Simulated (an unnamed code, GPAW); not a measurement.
# How Mn2ZnAsP (model structure) absorbs and reflects light, part 2 of 3

Aim: the dielectric function of Mn2ZnAsP (model structure), and the optical constants that follow from it. The cell was made here by substitution or stacking, whether or not such a phase is known. It was built so: 1 of the 2 As atoms of the cell replaced by P in the P-3m1 structure of Mn2ZnAs2. The cell is first relaxed with the unnamed code.

GPAW 26.7.0; DFT, LDA, plane-wave PAW (GPAW data sets), scalar-relativistic, RPA, optical limit.

So far: The structure; Relaxation.

**3. Ground state**

First the ground state: is it a metal or has it a gap?

This step: DFT, LDA, plane-wave PAW (GPAW data sets), scalar-relativistic, ground state (GPAW 26.7.0).

gs.py

```python
from ase import Atoms
from ase.dft.bandgap import bandgap
from gpaw import GPAW, PW, FermiDirac

atoms = Atoms(['As', 'Zn', 'Mn', 'Mn', 'P'],
              cell=[[3.71877734, 0.00000000, 0.00000000],
                    [-1.85938867, 3.22055564, 0.00000000],
                    [0.00000000, 0.00000000, 5.88188844]],
              scaled_positions=[[0.33333333, 0.66666667, 0.74250218],
                                [0.00000000, 0.00000000, 0.03889790],
                                [0.66666667, 0.33333333, 0.62101802],
                                [0.33333333, 0.66666667, 0.33839116],
                                [0.66666667, 0.33333333, 0.25919074]],
              pbc=[True, True, True])
atoms.set_initial_magnetic_moments([0.0, 0.0, 4.0, 4.0, 0.0])
atoms.calc = GPAW(mode=PW(400), xc='LDA', kpts={'size': (7, 7, 4), 'gamma': True},
                  occupations=FermiDirac(0.05), maxiter=150, txt='gs.txt')
print('energy (eV)', atoms.get_potential_energy())
print('Fermi level (eV)', atoms.calc.get_fermi_level())
print('valence electrons', atoms.calc.get_number_of_electrons())
print('gap (eV)', bandgap(atoms.calc, output=None)[0])
print('direct gap (eV)', bandgap(atoms.calc, direct=True, output=None)[0])
print('moments', atoms.get_magnetic_moments().round(3).tolist())
atoms.calc.write('gs.gpw')
```

The run is started by

```bash
$ OMP_NUM_THREADS=1 python gs.py
```

Numbers of over 12 decimals in the logs are rounded to 6 here.

Output:

```text
__  _  _
 | _ |_)|_||  |
 |__||  | ||/\| - 26.7.0

Versions:
  Python: 3.12.14
  ASE:    3.29.0
  Numpy:  2.5.5
  Scipy:  1.18.1
  Libxc:  7.0.0

Input parameters:
  mode=PW(ecut=400.0),
  kpts=MonkhorstPack(size=(7, 7, 4), gamma=True),
  maxiter=150,
  occupations=Occupations(name='fermi-dirac', width=0.05, fixmagmom=False),
  xc=XC(name='LDA')

Diagonalizing LCAO Hamiltonian
Converting LCAO to pw mode

        As
            Mn

        Mn
            P

       Zn

Atoms  # Å, Bohr magnetons
|   | symbol |         x |        y |        z |    initial magnetic moments |
| 0 |     As | -0.000000 | 2.147037 | 4.367315 | ( 0.0000,  0.0000,  0.0000) |
| 1 |     Zn |  0.000000 | 0.000000 | 0.228793 | ( 0.0000,  0.0000,  0.0000) |
| 2 |     Mn |  1.859389 | 1.073519 | 3.652759 | ( 0.0000,  0.0000,  4.0000) |
| 3 |     Mn | -0.000000 | 2.147037 | 1.990379 | ( 0.0000,  0.0000,  4.0000) |
| 4 |      P |  1.859389 | 1.073519 | 1.524531 | ( 0.0000,  0.0000,  0.0000) |

Unit cell  # Å
| periodic |         x |        y |        z |  lengths |     angles |
|      yes |  3.718777 | 0.000000 | 0.000000 | 3.718777 |  90.000000 |
|      yes | -1.859389 | 3.220556 | 0.000000 | 3.718777 |  90.000000 |
|      yes |  0.000000 | 0.000000 | 5.881888 | 5.881888 | 120.000000 |

Number of symmetries: 2
Symmetry operations  # r_c * U_cc + t_c -> r_c
|   | kind |            matrix            |
| 0 |  E   |  1, 0, 0,  0, 1, 0,  0, 0, 1 |
| 1 |  σ   | -1, 0, 0,  1, 1, 0,  0, 0, 1 |

BZ-sampling:
  Number of BZ points: 196
  Number of IBZ points: 60

  Monkhorst-Pack size: [7, 7, 4]
  Monkhorst-Pack shift: [0.0, 0.0, 0.125]

K-points  # in reciprocal-cell coordinates
|     |                                coordinates |     weight |
|   0 | (  0.00000000,   0.00000000,   0.00000000) | 0.00510204 |
|   1 | (  0.00000000,   0.00000000,   0.25000000) | 0.01020408 |
|   2 | (  0.00000000,   0.00000000,   0.50000000) | 0.00510204 |
|   3 | (  0.00000000,   0.14285714,  -0.25000000) | 0.01020408 |
|   4 | (  0.00000000,   0.14285714,   0.00000000) | 0.01020408 |
|   5 | (  0.00000000,   0.14285714,   0.25000000) | 0.01020408 |
|   6 | (  0.00000000,   0.14285714,   0.50000000) | 0.01020408 |
|   7 | (  0.00000000,   0.28571429,  -0.25000000) | 0.01020408 |
|   8 | (  0.00000000,   0.28571429,   0.00000000) | 0.01020408 |
|   9 | (  0.00000000,   0.28571429,   0.25000000) | 0.01020408 |
| ... |                                            |            |
|  59 | (  0.42857143,   0.42857143,   0.50000000) | 0.02040816 |

Plane wave coefficients: 1296
Cutoff: 400.0 eV

Spin-components: 2 (collinear spins)
Bands:           40
Projectors:      28
Spin-degeneracy: 1
Datatype:        complex128

Parallelization:
  kpt:    1
  domain: 1
  band:   1

Density:
  Valence electrons: 52.0
  Components: 2
  Grid points: [18 18 28]
  Charge: 0.0  # |e|

Potential:
  Grid points: [18 18 28]

species:
  As:
    name:    Arsenic
    id:
    Z:       33.0
    valence: 5
    core:    28
    charge:  0.0  # [|e|]
    compensation charges:
      type: gauss
      rc: 0.33  # [Å]
      lmax: 2
    cutoffs:
      filter: 1.87  # [Å]
      core: 2.96  # [Å]
    projectors
    | kind |    occ | energy [eV] | rcut [Å] |
    |   4s |  2.000 |     -14.691 |    1.058 |
    |   4p |  3.000 |      -5.342 |    1.058 |
    |    s |        |      12.520 |    1.058 |
    |    p |        |      21.869 |    1.058 |
    |    d |        |       0.000 |    1.058 |

    Using partial waves for As as LCAO basis

  Zn:
    name:    Zinc
    id:
    Z:       30.0
    valence: 12
    core:    18
    charge:  0.0  # [|e|]
    compensation charges:
      type: gauss
      rc: 0.37  # [Å]
      lmax: 2
    cutoffs:
      filter: 2.14  # [Å]
      core: 2.28  # [Å]
    projectors
    | kind |    occ | energy [eV] | rcut [Å] |
    |   4s |  2.000 |      -6.218 |    1.286 |
    |   4p |  0.000 |      -1.230 |    1.270 |
    |   3d | 10.000 |     -10.426 |    1.180 |
    |    s |        |      20.994 |    1.286 |
    |    p |        |      25.981 |    1.270 |
    |    d |        |      16.786 |    1.180 |

    Using partial waves for Zn as LCAO basis

  Mn:
    name:    Manganese
    id:
    Z:       25.0
    valence: 15
    core:    10
    charge:  0.0  # [|e|]
    compensation charges:
      type: gauss
      rc: 0.38  # [Å]
      lmax: 2
    cutoffs:
      filter: 2.14  # [Å]
      core: 0.86  # [Å]
    projectors
    | kind |    occ | energy [eV] | rcut [Å] |
    |   3s |  2.000 |     -85.387 |    1.275 |
    |   4s |  2.000 |      -5.282 |    1.275 |
    |   3p |  6.000 |     -54.493 |    1.281 |
    |   4p |  0.000 |      -1.471 |    1.281 |
    |   3d |  5.000 |      -7.009 |    1.138 |
    |    d |        |      20.203 |    1.138 |

    Using partial waves for Mn as LCAO basis

  P:
    name:    Phosphorus
    id:
    Z:       15.0
    valence: 5
    core:    10
    charge:  0.0  # [|e|]
    compensation charges:
      type: gauss
      rc: 0.30  # [Å]
      lmax: 2
    cutoffs:
      filter: 1.69  # [Å]
      core: 1.81  # [Å]
    projectors
    | kind |    occ | energy [eV] | rcut [Å] |
    |   3s |  2.000 |     -14.015 |    0.953 |
    |   3p |  3.000 |      -5.596 |    0.953 |
    |    s |        |      13.197 |    0.953 |
    |    p |        |      21.615 |    0.953 |
    |    d |        |       0.000 |    0.953 |

    Using partial waves for P as LCAO basis

Reference energy: -182391.359283  # eV

eigensolver:
  PPCG
  Converge bands: occupied
  niter=2

density mixing:
  MSR1-Mixer
  Pratt-step length: 0.05
  Maximum mixing coefficient: 0.75
  Old densities: 10
  SVD Regularization: 0.005
  Good broyden scale: 1.0
  Trust region scale: 1.0
  Backstep threshold: 4.0
  History deletion threshold: 6.0
  Fourier metric: weight=20.0, sigma=0.015

occupation numbers:
  Fermi-Dirac:
    width: 0.0500  # eV

poisson solver:
  ecut: 3200.0  # eV

xc functional:
  name: None

convergence criteria:
- Maximum [total energy] change in last 3 cyles: 0.0005 eV / valence electron
- Maximum integral of absolute [dens]ity change: 0.0001 electrons / valence electron
- Maximum integral of absolute [eigenst]ate change: 4e-08 eV^2 / valence electron
maximum number of iterations: 150

SCF iterations
|iter     |      energy | eigst |  dens |  magmom |
|iter:   1||  -36.273855 | +0.57 |       |  +8.0096|
|iter:   2||  -35.169636 | -1.28 | -0.85 |  +7.8466|
|iter:   3||  -34.507292 | -1.26 | -0.94 |  +7.0165|
|iter:   4||  -37.067440 | -1.37 | -1.05 |  +6.3332|
|iter:   5||  -34.748465 | -1.56 | -0.87 |  +5.4311|
|iter:   6||  -35.217956 | -1.98 | -1.26 |  +4.0958|
|iter:   7||  -35.125407 | -2.22 | -1.29 |  +3.0048|
|iter:   8||  -35.136401 | -2.72 | -1.63 |  +2.3557|
|iter:   9||  -35.144124c| -3.00 | -1.96 |  +2.0920|
|iter:  10||  -35.145520c| -3.42 | -2.17 |  +2.0127|
|iter:  11||  -35.147677c| -4.20 | -2.40 |  +1.9397|
|iter:  12||  -35.148211c| -4.73 | -2.86 |  +1.9021|
|iter:  13||  -35.148145c| -5.32 | -3.14 |  +1.9009|
|iter:  14||  -35.148134c| -5.96 | -3.34 |  +1.8914|
|iter:  15||  -35.148137c| -6.72 | -3.72 |  +1.8876|
|iter:  16||  -35.148138c| -6.99 | -4.02c|  +1.8825|
|iter:  17||  -35.148142c| -6.91 | -4.12c|  +1.8821|
|iter:  18||  -35.148148c| -7.11 | -3.93 |  +1.8827|
|iter:  19||  -35.148148c| -7.63c| -4.04c|  +1.8836|

Converged in 19 steps
Energy contributions relative to reference atoms: (reference = -182391.359283)

Energy contributions:
  Kinetic:          34.582921
  Coulomb:         -26.229436
  Zero:              0.311872
  External:          0.000000
  Xc:              -43.794953
  Entropy:          -0.037103
  Spinorbit:         0.000000
  ----------------------------
  Free energy:     -35.166699
  Extrapolated:    -35.148148

dipole moment: (-3.865327, -5.986796, -8.420419)  # |e|*Ang

Total magnetic moment: (0.000000, 0.000000, 1.883554)

Local magnetic moments
|        x |        y |         z |
| 0.000000 | 0.000000 | -0.041068 |  # As   0
| 0.000000 | 0.000000 | -0.011372 |  # Zn   1
| 0.000000 | 0.000000 |  1.056671 |  # Mn   2
| 0.000000 | 0.000000 |  0.824187 |  # Mn   3
| 0.000000 | 0.000000 | -0.034871 |  # P    4

Fermi level: 8.406
Eigenvalues  # (at kpt = [0.000, 0.000, 0.000])
| band index |      eig [eV] | occ [0-1] |      eig [eV] | occ [0-1] |
|          0 |       -70.247 |     1.000 |       -69.275 |     1.000 |
|        ... |               |           |               |           |
|         17 |         4.254 |     1.000 |         4.617 |     1.000 |
|         18 |         4.967 |     1.000 |         5.428 |     1.000 |
|         19 |         4.967 |     1.000 |         5.451 |     1.000 |
|         20 |         5.082 |     1.000 |         5.451 |     1.000 |
|         21 |         6.862 |     1.000 |         7.477 |     1.000 |
|         22 |         6.862 |     1.000 |         7.477 |     1.000 |
|         23 |         7.784 |     1.000 |         8.503 |     0.125 |
|         24 |         7.957 |     1.000 |         8.670 |     0.005 |
|         25 |         7.957 |     1.000 |         8.670 |     0.005 |
|         26 |        10.854 |     0.000 |        10.897 |     0.000 |
|         27 |        11.251 |     0.000 |        11.824 |     0.000 |
|         28 |        11.251 |     0.000 |        11.838 |     0.000 |
|         29 |        11.535 |     0.000 |        11.838 |     0.000 |
|         30 |        11.535 |     0.000 |        11.902 |     0.000 |
|         31 |        11.727 |     0.000 |        11.902 |     0.000 |
|        ... |               |           |               |           |
|         39 |        19.900 |     0.000 |        18.967 |     0.000 |

No gap
No difference between direct/indirect transitions

--- standard output ---
energy (eV) -35.148148
Fermi level (eV) 8.405933
valence electrons 52.0
gap (eV) 0.0
direct gap (eV) 0.0
moments [-0.041, -0.011, 1.057, 0.824, -0.035]
```

This step gave:

* energy: -35.15 eV
* Fermi energy: 8.406 eV
* electrons: 52
* site moments: -0.041, -0.011, 1.057, 0.824, -0.035 μB

There are states at the Fermi level within the smearing, so the occupations stay smeared and the carriers get a Drude term.

**4. Bands for the response**

At the fixed density, many empty bands are solved on the mesh of the response, since the spectrum sums over them.

This step: DFT, LDA, plane-wave PAW (GPAW data sets), scalar-relativistic, bands at fixed density (GPAW 26.7.0).

nscf.py

```python
from ase.dft.bandgap import bandgap
from gpaw import GPAW, FermiDirac

calc = GPAW('gs.gpw').fixed_density(kpts={'size': (12, 12, 6), 'gamma': True}, nbands=56, convergence={'bands': 50},
                                    occupations=FermiDirac(0.05), txt='nscf.txt')
print('gap (eV)', bandgap(calc, output=None)[0])
print('direct gap (eV)', bandgap(calc, direct=True, output=None)[0])
calc.write('full.gpw', mode='all')
```

The run is started by

```bash
$ OMP_NUM_THREADS=1 python nscf.py
```

Output:

```text
Diagonalizing LCAO Hamiltonian
Converting LCAO to pw mode
convergence criteria:
- Maximum integral of absolute [eigenst]ate change: 4e-08 eV^2 / valence electron
maximum number of iterations: 150

SCF iterations
|iter     |      energy | eigst |  dens |  magmom |
|iter:   1||             | +2.25 |       |  +1.8836|
|iter:   2||             | +1.65 |       |  +1.8836|
|iter:   3||             | +0.98 |       |  +1.8836|
|iter:   4||             | -0.10 |       |  +1.8836|
|iter:   5||             | -0.67 |       |  +1.8836|
|iter:   6||             | -1.64 |       |  +1.8836|
|iter:   7||             | -2.23 |       |  +1.8836|
|iter:   8||             | -3.19 |       |  +1.8836|
|iter:   9||             | -3.84 |       |  +1.8836|
|iter:  10||             | -4.77 |       |  +1.8836|
|iter:  11||             | -5.45 |       |  +1.8836|
|iter:  12||             | -6.36 |       |  +1.8836|
|iter:  13||             | -7.07 |       |  +1.8836|
|iter:  14||             | -7.57c|       |  +1.8836|
SCF steps: 14
  __  _  _
 | _ |_)|_||  |
 |__||  | ||/\| - 26.7.0

Versions:
  Python: 3.12.14
  ASE:    3.29.0
  Numpy:  2.5.5
  Scipy:  1.18.1
  Libxc:  7.0.0

Input parameters:
  mode=PW(ecut=400.0),
  convergence={'bands': 50},
  gpts=array([18, 18, 28]),
  kpts=MonkhorstPack(size=(12, 12, 6), gamma=True),
  maxiter=150,
  nbands=56,
  occupations=Occupations(name='fermi-dirac', width=0.05, fixmagmom=False),
  parallel={},
  xc=XC(name='LDA')

--- standard output ---
gap (eV) 0.0
direct gap (eV) 0.0
```

[end of part 2 of 3]

[Machine, clock and banner lines and Python warnings are left out of the logs.]

[Logs are printed without paths, hosts, clocks, repeated set-up lines and the standing remarks that a program may print on its own settings, such as how far it seeks lower states.]

[Hosts, paths, dates, database ids (printed as entryN), source tags and the programs' standing remarks are cut or masked in the printed files.]
